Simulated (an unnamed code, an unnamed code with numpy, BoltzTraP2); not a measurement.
## Strain and the band edges of C (Diamond)

Aim: how do the band edges of C (Diamond) move and split under small strains?

Program: the unnamed code. Level of theory: DFT PBEsol, scalar-relativistic, plane waves, PAW. Results are calculated unless marked as measured.

Report form: the programs' logs are mostly left out.

## (1) The starting structure

Symmetry: Fd-3m, No. 227, cubic system. Conventional cell: a = 3.567 Å, b = 3.567 Å, c = 3.567 Å, α = 90.00°, β = 90.00°, γ = 90.00°. Nearest to C lie 4 C at 1.54 Å.

As a file:

```cif
data_structure
_symmetry_space_group_name_H-M 'Fd-3m:1'
_symmetry_Int_Tables_number 227
_cell_length_a 3.5667
_cell_length_b 3.5667
_cell_length_c 3.5667
_cell_angle_alpha 90.000
_cell_angle_beta 90.000
_cell_angle_gamma 90.000
_cell_volume 45.37
loop_
_atom_site_label
_atom_site_type_symbol
_atom_site_symmetry_multiplicity
_atom_site_Wyckoff_symbol
_atom_site_fract_x
_atom_site_fract_y
_atom_site_fract_z
_atom_site_occupancy
C1 C 8 a 0.50000 0.00000 0.50000 1
```

## (2) The cell as tabulated

The cell keeps its given size, so that the results do not carry the functional's error in volume. Symmetry or small forces leave the ions in place.

input.yaml

```yaml
crystal:
  lattice:
    - [0.0, 1.78337, 1.78337]
    - [1.78337, 0.0, 1.78337]
    - [1.78337, 1.78337, 0.0]
  atoms:
    - { symbol: C, position: [0.5, 0.5, 0.5] }
    - { symbol: C, position: [0.75, 0.75, 0.75] }
kpoints:
  mp_grid: { grid: [12, 12, 12] }
hamiltonian:
  xc: pbesol
scf:
  occupations: { method: gaussian, width: 0.02 }
output:
  forces: true
  stress: true
  eigenvalues: true
  populations: true
  write_density: true
  write_potential: true
  elf: true
  volumetric_format: npy
```

Started as:

```
$ dft run input.yaml --threads 4 --pin off --max-ram 9216MiB --backend cpu --events-out ev --progress --plain --runs-dir out
```

Elapsed: 0.27 s, on 4 threads of Intel Xeon Platinum 8559C (Emerald Rapids), shared host; peak memory 0.32 GiB; 0.61 s of CPU time.

This step gave:

```yaml
free_energy: -493.3341 eV
pressure: -4.800 GPa
energy_per_atom: -246.6671 eV
volume_per_atom: 5.672 Å³
vbm_k: 0, 0, 0
cbm_k: 0, 0.3333, 0.3333
gap_on_the_ground_state_mesh: 4.040 eV
direct_gap_on_the_ground_state_mesh: 5.540 eV
```

At this level the gap is 4.04 eV on the k-mesh of the self-consistent run, which can miss the band edges.

## (3) Effective masses

The curvature is taken from levels at small steps around each extremum, in 13 directions and at two step lengths.

input.yaml, the sections that differ from step 2:

```yaml
scf:
  occupations: { method: gaussian, width: 0.01 }
  n_extra_bands: 8
output:
  eigenvalues: true
  eigenstates:
    kpoints:
      - [0.0, 0.367020809, 0.367020809]
      - [0.0, 0.369291466, 0.369291466]
      - [0.002270657, 0.367020809, 0.369291466]
      - [0.002270657, 0.369291466, 0.367020809]
      - [0.001605597, 0.368626406, 0.370232003]
      - [-0.001605597, 0.368626406, 0.367020809]
      - [0.001605597, 0.370232003, 0.368626406]
      - [-0.001605597, 0.367020809, 0.368626406]
      [... 98 more points cut here ...]
checkpoint:
  read: start.run
  write: ck
  compress: false
  write_wavefunctions: false
  write_every: 100000
# crystal, kpoints, hamiltonian: as in step 2
```

Elapsed: 0.37 s, on 4 threads; peak memory 0.3 GiB; 0.9 s of CPU time.

This step gave:

```
gap                             : 4.008 eV
least direct gap at the extrema : 5.54 eV
```

Principal masses from central differences at 0.008 and 0.03 1/Å; none where several bands meet, where no mass tensor could be fitted or where the gap at the point is too small for a parabola. Band extrema:

```tsv
band	point	k1	k2	k3	valleys in the zone	degeneracy	E - E_VBM (eV)	direct gap there (eV)	m1 (m_e)	m2 (m_e)	m3 (m_e)	DOS mass of one valley (m_e)	conductivity mass (m_e)	non-parabolicity (1/eV)
conduction	Γ-X 0.73	0	0.367	0.367	6	1	4.008	9.716	0.286	0.286	1.61	0.51	0.395	-
valence	Γ	0	0	0	1	3	0	5.54	-	-	-	-	-	-
```

The refined gap is 4.008 eV, 32 meV under the value on the ground-state mesh, which misses an extremum. The valence top is threefold here, which spin–orbit coupling would split.

## (4) Strained cell: uniform, +0.5 %

Uniform scaling of the cell gives the volume potentials and the stiffness against it.

input.yaml

```yaml
crystal:
  lattice:
    - [0.0, 1.79228685, 1.79228685]
    - [1.79228685, 0.0, 1.79228685]
    - [1.79228685, 1.79228685, 0.0]
  atoms:
    - { symbol: C, position: [0.5, 0.5, 0.5] }
    - { symbol: C, position: [0.75, 0.75, 0.75] }
kpoints:
  mp_grid: { grid: [8, 8, 8] }
hamiltonian:
  xc: pbesol
scf:
  occupations: { method: gaussian, width: 0.01 }
  n_extra_bands: 8
output:
  forces: true
  stress: true
  eigenvalues: true
  eigenstates:
    kpoints:
      - [0.0, 0.367020809, 0.367020809]
      - [0.367020809, 0.0, 0.367020809]
      - [0.367020809, 0.367020809, 0.0]
      - [0.0, 0.0, 0.0]
  write_potential: true
  volumetric_format: npy
```

Elapsed: 0.25 s, on 4 threads; peak memory 0.31 GiB.

A gap read on the k-mesh alone can miss the band edges.

From the run's Fermi level; bands 1 to 4 are filled. Levels at the listed points:

```tsv
k1	k2	k3	band 2 (eV)	band 3 (eV)	band 4 (eV)	band 5 (eV)	band 6 (eV)	band 7 (eV)
0	0.367	0.367	-10.24	-7.614	-7.614	1.986	4.697	12.71
0.367	0	0.367	-10.24	-7.614	-7.614	1.986	4.697	12.71
0.367	0.367	0	-10.24	-7.614	-7.614	1.986	4.697	12.71
0	0	0	-1.988	-1.988	-1.988	3.51	3.51	3.51
```

The pressure is -11.07 GPa.

## (5) Strained cell: uniform, -0.5 %

The opposite sign, so that central differences cancel the even orders.

input.yaml: that of step 4 with these lines changed.

```diff
@@ -2,5 +2,5 @@
   lattice:
-    - [0.0, 1.79228685, 1.79228685]
-    - [1.79228685, 0.0, 1.79228685]
-    - [1.79228685, 1.79228685, 0.0]
+    - [0.0, 1.77445315, 1.77445315]
+    - [1.77445315, 0.0, 1.77445315]
+    - [1.77445315, 1.77445315, 0.0]
   atoms:
```

Elapsed: 0.23 s, on 4 threads; peak memory 0.31 GiB.

From the run's Fermi level; bands 1 to 4 are filled. Levels at the listed points:

```tsv
k1	k2	k3	band 2 (eV)	band 3 (eV)	band 4 (eV)	band 5 (eV)	band 6 (eV)	band 7 (eV)
0	0.367	0.367	-10.38	-7.813	-7.813	2.02	4.753	13.05
0.367	0	0.367	-10.38	-7.813	-7.813	2.02	4.753	13.05
0.367	0.367	0	-10.38	-7.813	-7.813	2.02	4.753	13.05
0	0	0	-2.022	-2.022	-2.022	3.56	3.56	3.56
```

The pressure is 1.89 GPa.

The run ends at a pressure of 1.89 GPa.

## (6) Strained cell: along z, +0.5 %

A stretch along z lowers the symmetry: it can split degenerate edges and shift valleys on the z axis against those on x and y.

input.yaml: that of step 5 with these lines changed.

```diff
@@ -2,5 +2,5 @@
   lattice:
-    - [0.0, 1.77445315, 1.77445315]
-    - [1.77445315, 0.0, 1.77445315]
-    - [1.77445315, 1.77445315, 0.0]
+    - [0.0, 1.78337, 1.79228685]
+    - [1.78337, 0.0, 1.79228685]
+    - [1.78337, 1.78337, 0.0]
   atoms:
```

Elapsed: 0.28 s, on 4 threads; peak memory 0.31 GiB.

From the run's Fermi level; bands 1 to 4 are filled. Levels at the listed points:

```tsv
k1	k2	k3	band 2 (eV)	band 3 (eV)	band 4 (eV)	band 5 (eV)	band 6 (eV)	band 7 (eV)
0	0.367	0.367	-10.25	-7.701	-7.689	1.965	4.697	12.77
0.367	0	0.367	-10.25	-7.701	-7.689	1.965	4.697	12.77
0.367	0.367	0	-10.35	-7.627	-7.627	2.083	4.778	12.82
0	0	0	-2.042	-1.967	-1.967	3.514	3.514	3.575
```

The run ends at a pressure of -6.92 GPa.

## (7) Strained cell: along z, -0.5 %

The same strain reversed: the difference of the two runs gives the linear term.

input.yaml: that of step 6 with these lines changed.

```diff
@@ -2,4 +2,4 @@
   lattice:
-    - [0.0, 1.78337, 1.79228685]
-    - [1.78337, 0.0, 1.79228685]
+    - [0.0, 1.78337, 1.77445315]
+    - [1.78337, 0.0, 1.77445315]
     - [1.78337, 1.78337, 0.0]
```

Run time: 0.31 s. Hardware: 4 threads; peak memory 0.31 GiB.

From the run's Fermi level; bands 1 to 4 are filled. Levels at the listed points:

```tsv
k1	k2	k3	band 2 (eV)	band 3 (eV)	band 4 (eV)	band 5 (eV)	band 6 (eV)	band 7 (eV)
0	0.367	0.367	-10.35	-7.714	-7.702	2.064	4.778	12.88
0.367	0	0.367	-10.35	-7.714	-7.702	2.064	4.778	12.88
0.367	0.367	0	-10.26	-7.777	-7.777	1.944	4.695	12.96
0	0	0	-2.021	-2.021	-1.946	3.517	3.579	3.579
```

The run ends at a pressure of -2.60 GPa.

## (8) Strained cell: shear along [111], +0.5 %

A shear along [111] gives the trigonal potential and C44. The ions follow it, since the sublattices can shift against each other.

The cell differs from the one that the last finished run ended in (a 2.516 → 2.535 Å, b 2.516 → 2.535 Å, c 2.522 → 2.535 Å, α 59.9 → 59.3°, β 59.9 → 59.3°, γ 60.2 → 59.3°).

input.yaml, the sections that differ from step 7:

```yaml
crystal:
  lattice:
    - [0.0178337, 1.79228685, 1.79228685]
    - [1.79228685, 0.0178337, 1.79228685]
    - [1.79228685, 1.79228685, 0.0178337]
  atoms:
    - { symbol: C, position: [0.5, 0.5, 0.5] }
    - { symbol: C, position: [0.75, 0.75, 0.75] }
relax:
  adjacent_minimum: "off"
  f_tol: 0.002
  max_steps: 30
# kpoints, hamiltonian, scf, output: as in step 7
```

Run time: 0.65 s. Hardware: 4 threads; peak memory 0.32 GiB.

From the run's Fermi level; bands 1 to 4 are filled. Levels at the listed points:

```tsv
k1	k2	k3	band 2 (eV)	band 3 (eV)	band 4 (eV)	band 5 (eV)	band 6 (eV)	band 7 (eV)
0	0.367	0.367	-10.31	-7.813	-7.614	1.991	4.739	12.86
0.367	0	0.367	-10.31	-7.813	-7.614	1.991	4.739	12.86
0.367	0.367	0	-10.31	-7.813	-7.614	1.991	4.739	12.86
0	0	0	-2.041	-1.992	-1.992	3.233	3.677	3.677
```

## (9) Strained cell: shear along [111], -0.5 %

The cell differs from the one that the last finished run ended in (a 2.535 → 2.510 Å, b 2.535 → 2.510 Å, c 2.535 → 2.510 Å, α 59.3 → 60.7°, β 59.3 → 60.7°, γ 59.3 → 60.7°).

input.yaml: that of step 8 with these lines changed.

```diff
@@ -2,5 +2,5 @@
   lattice:
-    - [0.0178337, 1.79228685, 1.79228685]
-    - [1.79228685, 0.0178337, 1.79228685]
-    - [1.79228685, 1.79228685, 0.0178337]
+    - [-0.0178337, 1.77445315, 1.77445315]
+    - [1.77445315, -0.0178337, 1.77445315]
+    - [1.77445315, 1.77445315, -0.0178337]
   atoms:
```

Run time: 0.59 s. Hardware: 4 threads; peak memory 0.33 GiB.

From the run's Fermi level; bands 1 to 4 are filled. Levels at the listed points:

```tsv
k1	k2	k3	band 2 (eV)	band 3 (eV)	band 4 (eV)	band 5 (eV)	band 6 (eV)	band 7 (eV)
0	0.367	0.367	-10.32	-7.824	-7.616	1.984	4.733	12.86
0.367	0	0.367	-10.32	-7.824	-7.616	1.984	4.733	12.86
0.367	0.367	0	-10.32	-7.824	-7.616	1.984	4.733	12.86
0	0	0	-2.029	-2.029	-1.985	3.388	3.388	3.791
```

## (10) Deformation potentials

Levels of different cells share no zero. Differences between bands need none; single edges are taken against the potential at the nuclei.

This step: DFT PBEsol, scalar-relativistic, plane waves, PAW (unnamed code with numpy post-processing).

This step gave:

```
bulk modulus                            : 432.1 GPa
conduction volume potential             : -0.645 eV, from the electrostatic potential at the nuclei
valence volume potential                : 1.635 eV, from the electrostatic potential at the nuclei
C11                                     : 1046 GPa
C12                                     : 125.2 GPa
C44                                     : 558.6 GPa
shear deformation potential b           : -5.02 eV (Bir-Pikus, valence band at Γ)
shear deformation potential d           : -1.784 eV (Bir-Pikus, valence band at Γ)
Ξu of the Δ valleys                     : 23.70 eV, Herring-Vogt Xi_u of that conduction valley
effective acoustic potentials           : 14.58, 7.79 eV, electrons and holes, as the scattering model takes them: the volume part, with a shear part where a uniaxial potential or b and d were obtained; below cubic symmetry the r.m.s. over the strain directions that were run, each counted once
volume deformation potential of the gap : -2.28 eV, dE_gap/dlnV
pressure coefficient of the gap         : 5.3 meV/GPa
```

Central differences at +-0.005; hydro per unit volume strain; trig: xy = yz = xz; mean over a degenerate set; potential at the nuclei: smooth potential under a Gaussian of 0.2 Å, mean over atoms; neither reference gives absolute potentials. Deformation, by row:

```tsv
strain	band	point	kx (Å⁻¹)	ky (Å⁻¹)	kz (Å⁻¹)	dE/d(strain), from the electrostatic potential at the nuclei (eV)	the same from the deepest semicore band (eV)	lowest branch less the mean (eV)	highest branch less the mean (eV)
hydro	conduction	Γ-X 0.73	1.293	0	0	-0.645	-	-	-
hydro	valence	Γ	0	0	0	1.635	-	0	0
zz	conduction	Γ-X 0.73	1.293	0	0	-8.543	-	-	-
zz	conduction	Γ-X 0.73	0	0	1.293	15.16	-	-	-
zz	valence	Γ	0	0	0	1.638	-	-10.04	5.02
trig	conduction	Γ-X 0.73	1.293	0	0	0.071	-	-	-
trig	valence	Γ	0	0	0	-0.105	-	-6.181	3.091
```

One per cent more volume, by uniform scaling, moves the gap of 4.01 eV by -23 meV.

## (11) Results

```
bulk modulus                            : 432.1 GPa
conduction volume potential             : -0.645 eV, from the electrostatic potential at the nuclei
valence volume potential                : 1.635 eV, from the electrostatic potential at the nuclei
C11                                     : 1046 GPa
C12                                     : 125.2 GPa
C44                                     : 558.6 GPa
shear deformation potential b           : -5.02 eV (Bir-Pikus, valence band at Γ)
shear deformation potential d           : -1.784 eV (Bir-Pikus, valence band at Γ)
Ξu of the Δ valleys                     : 23.70 eV, Herring-Vogt Xi_u of that conduction valley
effective acoustic potentials           : 14.58, 7.79 eV, electrons and holes, as the scattering model takes them: the volume part, with a shear part where a uniaxial potential or b and d were obtained; below cubic symmetry the r.m.s. over the strain directions that were run, each counted once
volume deformation potential of the gap : -2.28 eV, dE_gap/dlnV
pressure coefficient of the gap         : 5.3 meV/GPa
```

What this shows: The gap changes by -2.28 eV per unit of uniform volume strain, and by 5 meV per GPa of hydrostatic pressure. Uniform shrinking of the cell opens the gap. A stretch along a cube axis splits the equivalent conduction valleys, which repopulates them and changes the conductivity mass. Differences between bands need no reference. Shifts of a single edge depend on the reference, and the one used here is not absolute. The cell is held at the given size, where this functional leaves a pressure of -4.8 GPa; gaps, masses and elastic constants belong to that cell. Without spin–orbit coupling the valence top is threefold; the coupling would split off one band and change the heavy-hole masses.

[Launcher and loader lines and one remark on files are left out of these logs.]

[Logs are printed without paths, hosts, clocks, repeated set-up lines and the standing remarks that a program may print on its own settings, such as how far it seeks lower states.]

[Hosts, paths, dates, database ids (printed as entryN), source tags and the programs' standing remarks are cut or masked in the printed files.]
